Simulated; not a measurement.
## The substitutional impurity Sb_Si in SiC (F-43m) at charge +1

One charge state (+1) of a substitutional impurity in SiC (F-43m), run in a cell of 54 host atoms with 1 Si taken out and 1 Sb put in.

Main program and level: unnamed code; plane-wave PAW DFT, r2SCAN; relaxation and single points of a defect supercell at fixed charge in a uniform background.

### Step 1. The starting structure

The cell holds 54 atoms: 26 Si, 27 C and 1 Sb. Its edges and angles: a = 9.242 Å, b = 9.242 Å, c = 9.242 Å, α = 60.0°, β = 60.0°, γ = 60.0°. It derives from SiC (space group F-43m). Nearest the centre at fractional (0.333, 0.667, 0.667): Sb35 at 0.00 Å, C30 at 1.89 Å, C34 at 1.89 Å, C36 at 1.89 Å, C18 at 1.89 Å, Si25 at 3.08 Å, Si23 at 3.08 Å, Si13 at 3.08 Å. The cell carries charge +1.

Coordinates:

```xyz
54
Lattice="0.0000 6.5349 6.5349 6.5349 0.0000 6.5349 6.5349 6.5349 0.0000" Properties=species:S:1:pos:R:3 pbc="T T T"
Si    0.0000    0.0000    0.0000
C     1.0891    1.0891    1.0891
Si    2.1783    2.1783    0.0000
C     3.2674    3.2674    1.0891
Si    4.3566    4.3566    0.0000
C     5.4457    5.4457    1.0891
Si    2.1783    0.0000    2.1783
C     3.2674    1.0891    3.2674
Si    4.3566    2.1783    2.1783
C     5.4457    3.2674    3.2674
Si    6.5349    4.3566    2.1783
C     7.6240    5.4457    3.2674
Si    4.3566    0.0000    4.3566
C     5.4457    1.0891    5.4457
Si    6.5349    2.1783    4.3566
C     7.6240    3.2674    5.4457
Si    8.7132    4.3566    4.3566
C     9.8023    5.4457    5.4457
Si    0.0000    2.1783    2.1783
C     1.0891    3.2674    3.2674
Si    2.1783    4.3566    2.1783
C     3.2674    5.4457    3.2674
Si    4.3566    6.5349    2.1783
C     5.4457    7.6240    3.2674
Si    2.1783    2.1783    4.3566
C     3.2674    3.2674    5.4457
Si    4.3566    4.3566    4.3566
C     5.4457    5.4457    5.4457
Si    6.5349    6.5349    4.3566
C     7.6240    7.6240    5.4457
Si    4.3566    2.1783    6.5349
C     5.4457    3.2674    7.6240
Si    6.5349    4.3566    6.5349
C     7.6240    5.4457    7.6240
Sb    8.7132    6.5349    6.5349
C     9.8023    7.6240    7.6240
Si    0.0000    4.3566    4.3566
C     1.0891    5.4457    5.4457
Si    2.1783    6.5349    4.3566
C     3.2674    7.6240    5.4457
Si    4.3566    8.7132    4.3566
C     5.4457    9.8023    5.4457
Si    2.1783    4.3566    6.5349
C     3.2674    5.4457    7.6240
Si    4.3566    6.5349    6.5349
C     5.4457    7.6240    7.6240
Si    6.5349    8.7132    6.5349
C     7.6240    9.8023    7.6240
Si    4.3566    4.3566    8.7132
C     5.4457    5.4457    9.8023
Si    6.5349    6.5349    8.7132
C     7.6240    7.6240    9.8023
Si    8.7132    8.7132    8.7132
C     9.8023    9.8023    9.8023
```

Screening for the image-charge correction: ε∞ = 7.06, ε0 = 10.43, computed on the host (DFPT, PBEsol, on the r2SCAN cell), and a cell off the functional's own equilibrium shifts the ionic part.

The cell's shortest repeat is 9.2 Å.

### Step 2. Relaxing the atoms, r2SCAN

Each atom starts 0.05 Å or so off its site in a random direction: a symmetric start keeps its symmetry, and would miss off-centre moves and Jahn–Teller distortions. Forces are taken on a 2×2×2 shifted mesh. The cell holds 1 electron fewer than the neutral one, with a uniform background that keeps it neutral on the whole.

qp1.relax/input.yaml

```yaml
crystal:
  lattice:
    - [0.0, 2.17829624, 2.17829624]
    - [2.17829624, 0.0, 2.17829624]
    - [2.17829624, 2.17829624, 0.0]
  atoms:
    - { symbol: Si, position: [0.0, 0.0, 0.0] }
    - { symbol: C, position: [0.25, 0.25, 0.25] }
  supercell: [3, 3, 3]
  defects: [{ substitution: { at: 34, symbol: Sb } }]
total_charge: 1
basis:
  ecutwfc: 500
  xc_grid: 2
hamiltonian:
  xc: r2scan
  pseudopotentials: { kind: paw, paw: { folder: soft_1 } }
kpoints:
  mp_grid: { grid: [2, 2, 2], shift: [0.5, 0.5, 0.5] }
scf:
  occupations: { method: fixed }
  max_iter: 60
output:
  forces: true
  charged_corrections: { epsilon: 7.06, static_epsilon: 10.43 }
relax:
  f_tol: 0.02
  max_steps: 80
  random_displacement: { amplitude: 0.05, seed: 6458 }
checkpoint:
  write: "../qp1.relax.run"
  compress: false
  write_wavefunctions: true
  write_every: 100000
```

On the command line:

```bash
$ dft run input.yaml --threads 4 --pin off --max-ram 7536MiB --backend cpu --events-out ev --progress --plain --runs-dir out
```

Numbers of over 12 decimals in the logs are rounded to 6 here.

Output:

```text
[... repeated set-up lines and file paths are left out, and long positions are rounded to six places ...]
Engine: dft, x86_64-unknown-linux-gnu
Pseudopotentials: kind: paw
Pseudopotential: Si, paw, valence charge 4, recommended cutoff 500 eV (meta_gga), soft_1/Si.paw
Pseudopotential: C, paw, valence charge 4, recommended cutoff 500 eV (meta_gga), soft_1/C.paw
Pseudopotential: Sb, paw, valence charge 15, recommended cutoff 500 eV (meta_gga), soft_1/Sb.paw
Functional definition: r2SCAN
  parameter k0 = 0.174
  parameter k1 = 0.065
  parameter a1 = 4.9479
  exchange = r2scan_x(k0 = k0, k1 = k1, a1 = a1)
  correlation = r2scan_c
Crystal: 54 atoms, lattice volume = 558.142 Å³
Basis set: ecut = 500 eV, 14163 PW (Γ), exchange–correlation on 144×144×144 points (8 copies of the dense FFT grid, shifted against one another)
Bands: 167, of which v1, the nominal top of the filled ones, is band 113 counted from 1 (112 counted from 0)
Symmetry: 1 space group operations
k-points: 4 of 8 (time reversal used)
Non-local potential: Si, projectors of the file, l = 0: 2, l = 1: 2, l = 2: 1
Non-local potential: C, projectors of the file, l = 0: 2, l = 1: 2, l = 2: 1
Non-local potential: Sb, projectors of the file, l = 0: 2, l = 1: 2, l = 2: 2, l = 3: 1
PAW form: soft (Blöchl's): semilocal exchange-correlation on the pseudo side does not see the compensation charge
PAW frozen core: Si, regenerated for the run's functional (the file was generated under x = pbe(κ = 0.804, μ = 0.219515), c = pbe(β = 0.066725))
PAW frozen core: C, regenerated for the run's functional (the file was generated under x = pbe(κ = 0.804, μ = 0.219515), c = pbe(β = 0.066725))
PAW frozen core: Sb, regenerated for the run's functional (the file was generated under x = pbe(κ = 0.804, μ = 0.219515), c = pbe(β = 0.066725))
PAW one-centre angular grid: Si, 302 points (default); XC on 160 Gauss nodes
PAW one-centre angular grid: C, 302 points (default); XC on 219 of its mesh's 2255 points in the sphere
PAW one-centre angular grid: Sb, 590 points (default); XC on 160 Gauss nodes
Initial density: superposition of atomic densities (chi_scale 0.1, normalization cell, long waves kept (reshape's long-wave potential 0.02 eV rms))
Initial wavefunctions: pseudopotential atomic-orbital guess
Functional: x = r2scan, c = r2scan; τ floored in thin density (d = 2e-4 eV/Å³)
SCF iter   1: F=—  HF=-29962.073728 eV  |F-HF|=—  |Δ(HF+E_count)|=         —  Δρ=1.37e-1  dr2=1.29e2  dr2_τ=1.45e1  ethr=3.10e-3  ⟨swp⟩=5.0  Hψ=2322  notcnv=0  defer=204
preconditioner: auto → Resta (q_TF=auto, 2.347 Å⁻¹)  ε∞=3.9  [insulator: Δε(μ)=3.689 eV  Ē_g=13.671 eV  n_scr=112 (ndim 8)  ℏωp=23.1 eV  f_vac=0.000  ε∞_Penn≈3.9]
SCF iter   2: F=—  HF=-29929.213251 eV  |F-HF|=—  |Δ(HF+E_count)|=    3.29e1  Δρ=5.03e-2  dr2=1.36e1  dr2_τ=1.45e0  ethr=3.10e-3  ⟨swp⟩=3.2  Hψ=1437  notcnv=0  defer=197
SCF iter   3: F=—  HF=-29929.833088 eV  |F-HF|=—  |Δ(HF+E_count)|=   6.20e-1  Δρ=1.90e-2  dr2=1.34e0  dr2_τ=4.43e-2  ethr=3.10e-3  ⟨swp⟩=2.2  Hψ=915  notcnv=0  defer=204
SCF iter   4: F=—  HF=-29930.090120 eV  |F-HF|=—  |Δ(HF+E_count)|=   2.57e-1  Δρ=1.76e-3  dr2=1.13e-2  dr2_τ=1.33e-3  ethr=5.92e-4  ⟨swp⟩=3.0  Hψ=943  notcnv=0  defer=204
SCF iter   5: F=—  HF=-29930.092018 eV  |F-HF|=—  |Δ(HF+E_count)|=   1.90e-3  Δρ=3.72e-4  dr2=8.08e-4  dr2_τ=7.29e-5  ethr=5.00e-6  ⟨swp⟩=2.0  Hψ=919  notcnv=0  defer=208
SCF iter   6: F=—  HF=-29930.091965 eV  |F-HF|=—  |Δ(HF+E_count)|=   5.28e-5  Δρ=1.16e-4  dr2=8.39e-5  dr2_τ=1.09e-5  ethr=3.57e-7  ⟨swp⟩=2.2  Hψ=1032  notcnv=0  defer=208
SCF iter   7: F=-29930.091960 eV  HF=-29930.091959 eV  |F-HF|=2.89e-7  |Δ(HF+E_count)|=   5.48e-6  Δρ=2.95e-5  dr2=3.68e-6  dr2_τ=2.47e-7  ethr=4.42e-9  ⟨swp⟩=5.0  Hψ=2344  notcnv=0
SCF 1 converged in 7 iterations: F = -29930.091960 eV  dr2 = 3.68e-6
  greatest PAW one-centre occupation: 0.996 electrons in one spin orbital (limit 2), on the Sb atom at site 34 (counted from 0), in its partial waves of l = 2
relax step   1: F+E_penalty+E_count = -29930.09195978 eV  Δ(F+E_penalty+E_count) = +0.000e0 eV  max|allowed force component| = 4.422e0 eV/Å  Δτ_max = 0.0000 Å  (7 SCF iters, dr2 threshold 1.00e-5 eV, accepted)
[... the SCF cycles and remarks between the steps are left out from here to the last step ...]
relax step   2: F+E_penalty+E_count = -29932.98084356 eV  Δ(F+E_penalty+E_count) = -2.889e0 eV  max|allowed force component| = 1.142e0 eV/Å  Δτ_max = 0.1717 Å  (6 SCF iters, dr2 threshold 1.00e-4 eV, accepted)
relax step   3: F+E_penalty+E_count = -29933.40654679 eV  Δ(F+E_penalty+E_count) = -4.257e-1 eV  max|allowed force component| = 3.122e-2 eV/Å  Δτ_max = 0.0471 Å  (5 SCF iters, dr2 threshold 8.15e-5 eV, accepted)
relax step   4: F+E_penalty+E_count = -29933.40654775 eV  Δ(F+E_penalty+E_count) = -9.584e-7 eV  max|allowed force component| = 3.102e-2 eV/Å  Δτ_max = 0.0000 Å  (4 SCF iters, accepted)
relax step   5: F+E_penalty+E_count = -29933.40680064 eV  Δ(F+E_penalty+E_count) = -2.529e-4 eV  max|allowed force component| = 2.198e-2 eV/Å  Δτ_max = 0.0045 Å  (5 SCF iters, accepted)
SCF iter   1: F=—  HF=-29933.407124 eV  |F-HF|=—  |Δ(HF+E_count)|=         —  Δρ=1.65e-4  dr2=1.52e-4  dr2_τ=1.70e-4  ethr=6.71e-7  ⟨swp⟩=5.0  Hψ=1320  notcnv=0  defer=207
SCF iter   2: F=—  HF=-29933.407115 eV  |F-HF|=—  |Δ(HF+E_count)|=   9.72e-6  Δρ=8.45e-5  dr2=3.74e-5  dr2_τ=4.92e-7  ethr=6.73e-8  ⟨swp⟩=2.0  Hψ=918  notcnv=0  defer=205
SCF iter   3: F=—  HF=-29933.406883 eV  |F-HF|=—  |Δ(HF+E_count)|=   2.32e-4  Δρ=1.44e-5  dr2=9.24e-7  dr2_τ=2.29e-7  ethr=1.65e-8  ⟨swp⟩=2.0  Hψ=910  notcnv=0  defer=189
SCF iter   4: F=-29933.406883 eV  HF=-29933.406883 eV  |F-HF|=4.01e-8  |Δ(HF+E_count)|=   1.31e-7  Δρ=5.30e-6  dr2=9.59e-8  dr2_τ=5.62e-9  ethr=4.42e-11  ⟨swp⟩=5.0  Hψ=2361  notcnv=0
SCF 6 converged in 4 iterations: F = -29933.406883 eV  dr2 = 9.59e-8
relax step   6: F+E_penalty+E_count = -29933.40688300 eV  Δ(F+E_penalty+E_count) = -8.236e-5 eV  max|allowed force component| = 7.672e-3 eV/Å  Δτ_max = 0.0033 Å  (4 SCF iters, accepted)
NSCF: frozen V_eff on 4 k-points
the band table was solved once a step of the walk had ended and its energy, with any forces and stress, was formed, with the checks that follow a solve (3741 applications of the Hamiltonian). They found nothing against the state; [...]
iter 1 solved again at ethr=4.24e-11 eV; its pass at ethr=3.10e-3 eV (dr2=9.59e-8 eV) is discarded
SCF iter   1: F=—  HF=-29933.406883 eV  |F-HF|=—  |Δ(HF+E_count)|=         —  Δρ=5.30e-6  dr2=9.59e-8  dr2_τ=5.62e-9  ethr=4.24e-11  ⟨swp⟩=1.0  Hψ=1868  notcnv=0
SCF iter   2: F=-29933.406883 eV  HF=-29933.406883 eV  |F-HF|=1.81e-8  |Δ(HF+E_count)|=   3.41e-8  Δρ=3.21e-6  dr2=3.42e-8  dr2_τ=7.20e-10  ethr=4.24e-11  ⟨swp⟩=3.8  Hψ=1691  notcnv=0
SCF 7 converged in 2 iterations: F = -29933.406883 eV  dr2 = 3.42e-8
NSCF: frozen V_eff on 4 k-points
the band table was solved once a step of the walk had ended and its energy, with any forces and stress, was formed, with the checks that follow a solve (2500 applications of the Hamiltonian). They found nothing against the state; [...]
SCF converged after 2 iterations
Free energy (F): -29933.406883 eV
Harris-Foulkes:  -29933.406883 eV  (|F-HF|=1.81e-8)
Internal energy: -29933.406883 eV  (E = F + TS)
E sigma→0 (E₀):  -29933.406883 eV
Fermi energy:    9.641180 eV
--- Per-component energies (eV) ---
  E_band       = 557.658847
  E_kinetic    = 3731.570860
  E_local      = -4488.877293  (includes V_loc(G=0)·N_el)
  E_nonlocal   = 1560.260393
  E_hartree    = 1723.961492
  E_xc         = -2770.319185
  E_vxc        = -3215.277485  (∫ρ·V_xc dr)
  E_paw        = -20791.240927  (= ΣΔE_a)
  E_vpaw       = -628.341836  (= ΣTr[D̂ρ^β])
  E_aug_tail   = 0.000431  (compensation charges beyond the density's cutoff)
  E_vtau       = 150.400618  (kinetic-family band-sum trace: ∫τ·v_τ [+ j·A + Jᵃ·Aᵃ] dr)
  E_ewald      = -8896.612555
  E_core_change = -2.150099  (= ΣΔE_core)
  E_smearing   = -0.000000  (= −TS)
  E_closure    = -0.000000  (closes the sum)
  E_deformation_potential = 18.440305  (in the stress; not in F)
  Σ components = -29933.406883   (vs F -29933.406883, Δ=0.00e0)
--- Forces (eV/Å), atoms counted from 1 ---
  atom   1  Si     0.00127202    -0.00039016    -0.00015282
  atom   2  C      0.00047964     0.00052982     0.00031520
  [... 2 atoms left out ...]
  atom   5  Si     0.00117491    -0.00181374    -0.00111477
  [... 7 atoms left out ...]
  atom  13  Si     0.00114365    -0.00114950    -0.00163211
  [... 4 atoms left out ...]
  atom  18  C     -0.00762567     0.00075959     0.00020872
  [... 4 atoms left out ...]
  atom  23  Si    -0.00135030    -0.00201577    -0.00152321
  [... 6 atoms left out ...]
  atom  30  C      0.00080459    -0.00752108     0.00039124
  atom  31  Si    -0.00142539    -0.00157302    -0.00188566
  [... 2 atoms left out ...]
  atom  34  C     -0.00005312     0.00007022    -0.00728346
  atom  35  Sb    -0.00108632    -0.00096438    -0.00088529
  atom  36  C      0.00700844     0.00736232     0.00668975
  [... 16 atoms left out ...]
  atom  53  Si    -0.00181195    -0.00148404    -0.00151201
  [... 1 atom left out ...]
  max |Σ_I F_I| component: 1.82e-3 eV/Å
--- Charged-cell corrections in eV (Makov–Payne, q = +1.000 e, ε = 10.430) ---
  F (periodic)     = -29933.406883  (uncorrected; the corrections below are reported, never added to it)
  E_corr1          = +0.242156  (monopole, q²α_M/2εL)
  F Makov-Payne    = -29933.164727  (F + E_corr1; no measured alignment; for a localised charge, not one spread in a band: unchecked)
  no potential alignment in this run, which stands beside a crystal: run the host's input off dft write-host-input, and read the two finished runs by dft place-levels (neither reads a slab, a wire or a sheet, whose cell leaves a vacuum)
--- Band table (eV) ---
  k-point 0: bands = ["-20.1880", "-20.1871", "-20.1871", "-20.0843", [... 159 left out ...] "18.2740", "18.2740", "18.7062", "18.7454"]
  k-point 1: bands = ["-20.1880", "-20.1871", "-20.1871", "-20.0843", [... 159 left out ...] "18.2945", "18.3846", "18.3991", "18.5797"]
  [... further k-points left out ...]
--- Relaxed structure (6 steps of the walk, 6 accepted, 0 SCFs on fresh bases) ---
  F+E_penalty+E_count = -29933.40688300 eV   max|allowed force component| = 7.672e-3 eV/Å
  atoms:
    - { symbol: Si, position: [-0.000587, 0.000261, 0.000404] }
    - { symbol: C, position: [0.083114, 0.083277, 0.083418] }
    [... 2 atoms left out ...]
    - { symbol: Si, position: [-0.004619, 0.005079, 0.666351] }
    [... 7 atoms left out ...]
    - { symbol: Si, position: [-0.004620, 0.666210, 0.005221] }
    [... 4 atoms left out ...]
    - { symbol: C, position: [0.061964, 0.756963, 0.757103] }
    [... 4 atoms left out ...]
    - { symbol: Si, position: [0.332666, 0.005139, 0.666357] }
    [... 6 atoms left out ...]
    - { symbol: C, position: [0.423410, 0.395517, 0.757102] }
    - { symbol: Si, position: [0.332666, 0.666217, 0.005280] }
    [... 2 atoms left out ...]
    - { symbol: C, position: [0.423408, 0.756959, 0.395668] }
    - { symbol: Sb, position: [0.333095, 0.666648, 0.666797] }
    - { symbol: C, position: [0.423500, 0.757054, 0.757192] }
    [... 16 atoms left out ...]
    - { symbol: Si, position: [0.671587, 0.666218, 0.666358] }
    [... 1 atom left out ...]
```

The job ended after 2.6 min (4 threads of Intel Xeon Platinum 8259CL at 2.50GHz (Skylake/Cascade Lake), shared host; peak memory 2.9 GiB; 9.6 min of CPU time).

Relaxation path:

```tsv
step	energy less that of the first step (eV)	largest force component (eV/Å)
1	0.0000	4.4220
2	-2.8889	1.1419
3	-3.3146	0.0312
4	-3.3146	0.0310
5	-3.3148	0.0220
6	-3.3149	0.0077
```

The atoms that moved most (Å, from the sites as typed, ahead of the random displacement, the mean shift of all atoms taken out):

```tsv
atom	dx	dy	dz	length
C36	0.093	0.093	0.093	0.161
C18	0.092	-0.092	-0.092	0.159
C30	-0.092	0.092	-0.092	0.159
C34	-0.092	-0.092	0.092	0.159
Si31	0.031	0.031	-0.005	0.045
Si23	0.031	-0.005	0.031	0.045
Si53	-0.005	0.031	0.031	0.045
Si29	-0.031	-0.006	-0.031	0.044
```

The largest force component ends at 0.0077 eV/Å, within the tolerance of 0.02 eV/Å. The energy fell by 3.31 eV, counted from the randomly displaced start.

Neighbours of Sb35 at the end:

```tsv
atom	distance (Å)
C34	2.046
C18	2.046
C30	2.046
C36	2.046
Si31	3.124
Si23	3.124
Si53	3.124
Si13	3.124
Si25	3.124
Si5	3.124
Si47	3.124
Si21	3.124
Si51	3.124
Si17	3.125
Si29	3.125
Si33	3.125
```

[end of part 1 of 2]

[Logs are printed without paths, hosts, clocks, repeated set-up lines and the standing remarks that a program may print on its own settings, such as how far it seeks lower states.]

[Hosts, paths, dates, database ids (printed as entryN), source tags and the programs' standing remarks are cut or masked in the printed files.]

[A defect's name tells the site on which it was built; relaxed atoms can leave that site.]

[For some hosts the program warned that the k-mesh of the response run may be too coarse for force constants and the static dielectric constant; such warnings are not shown here.]
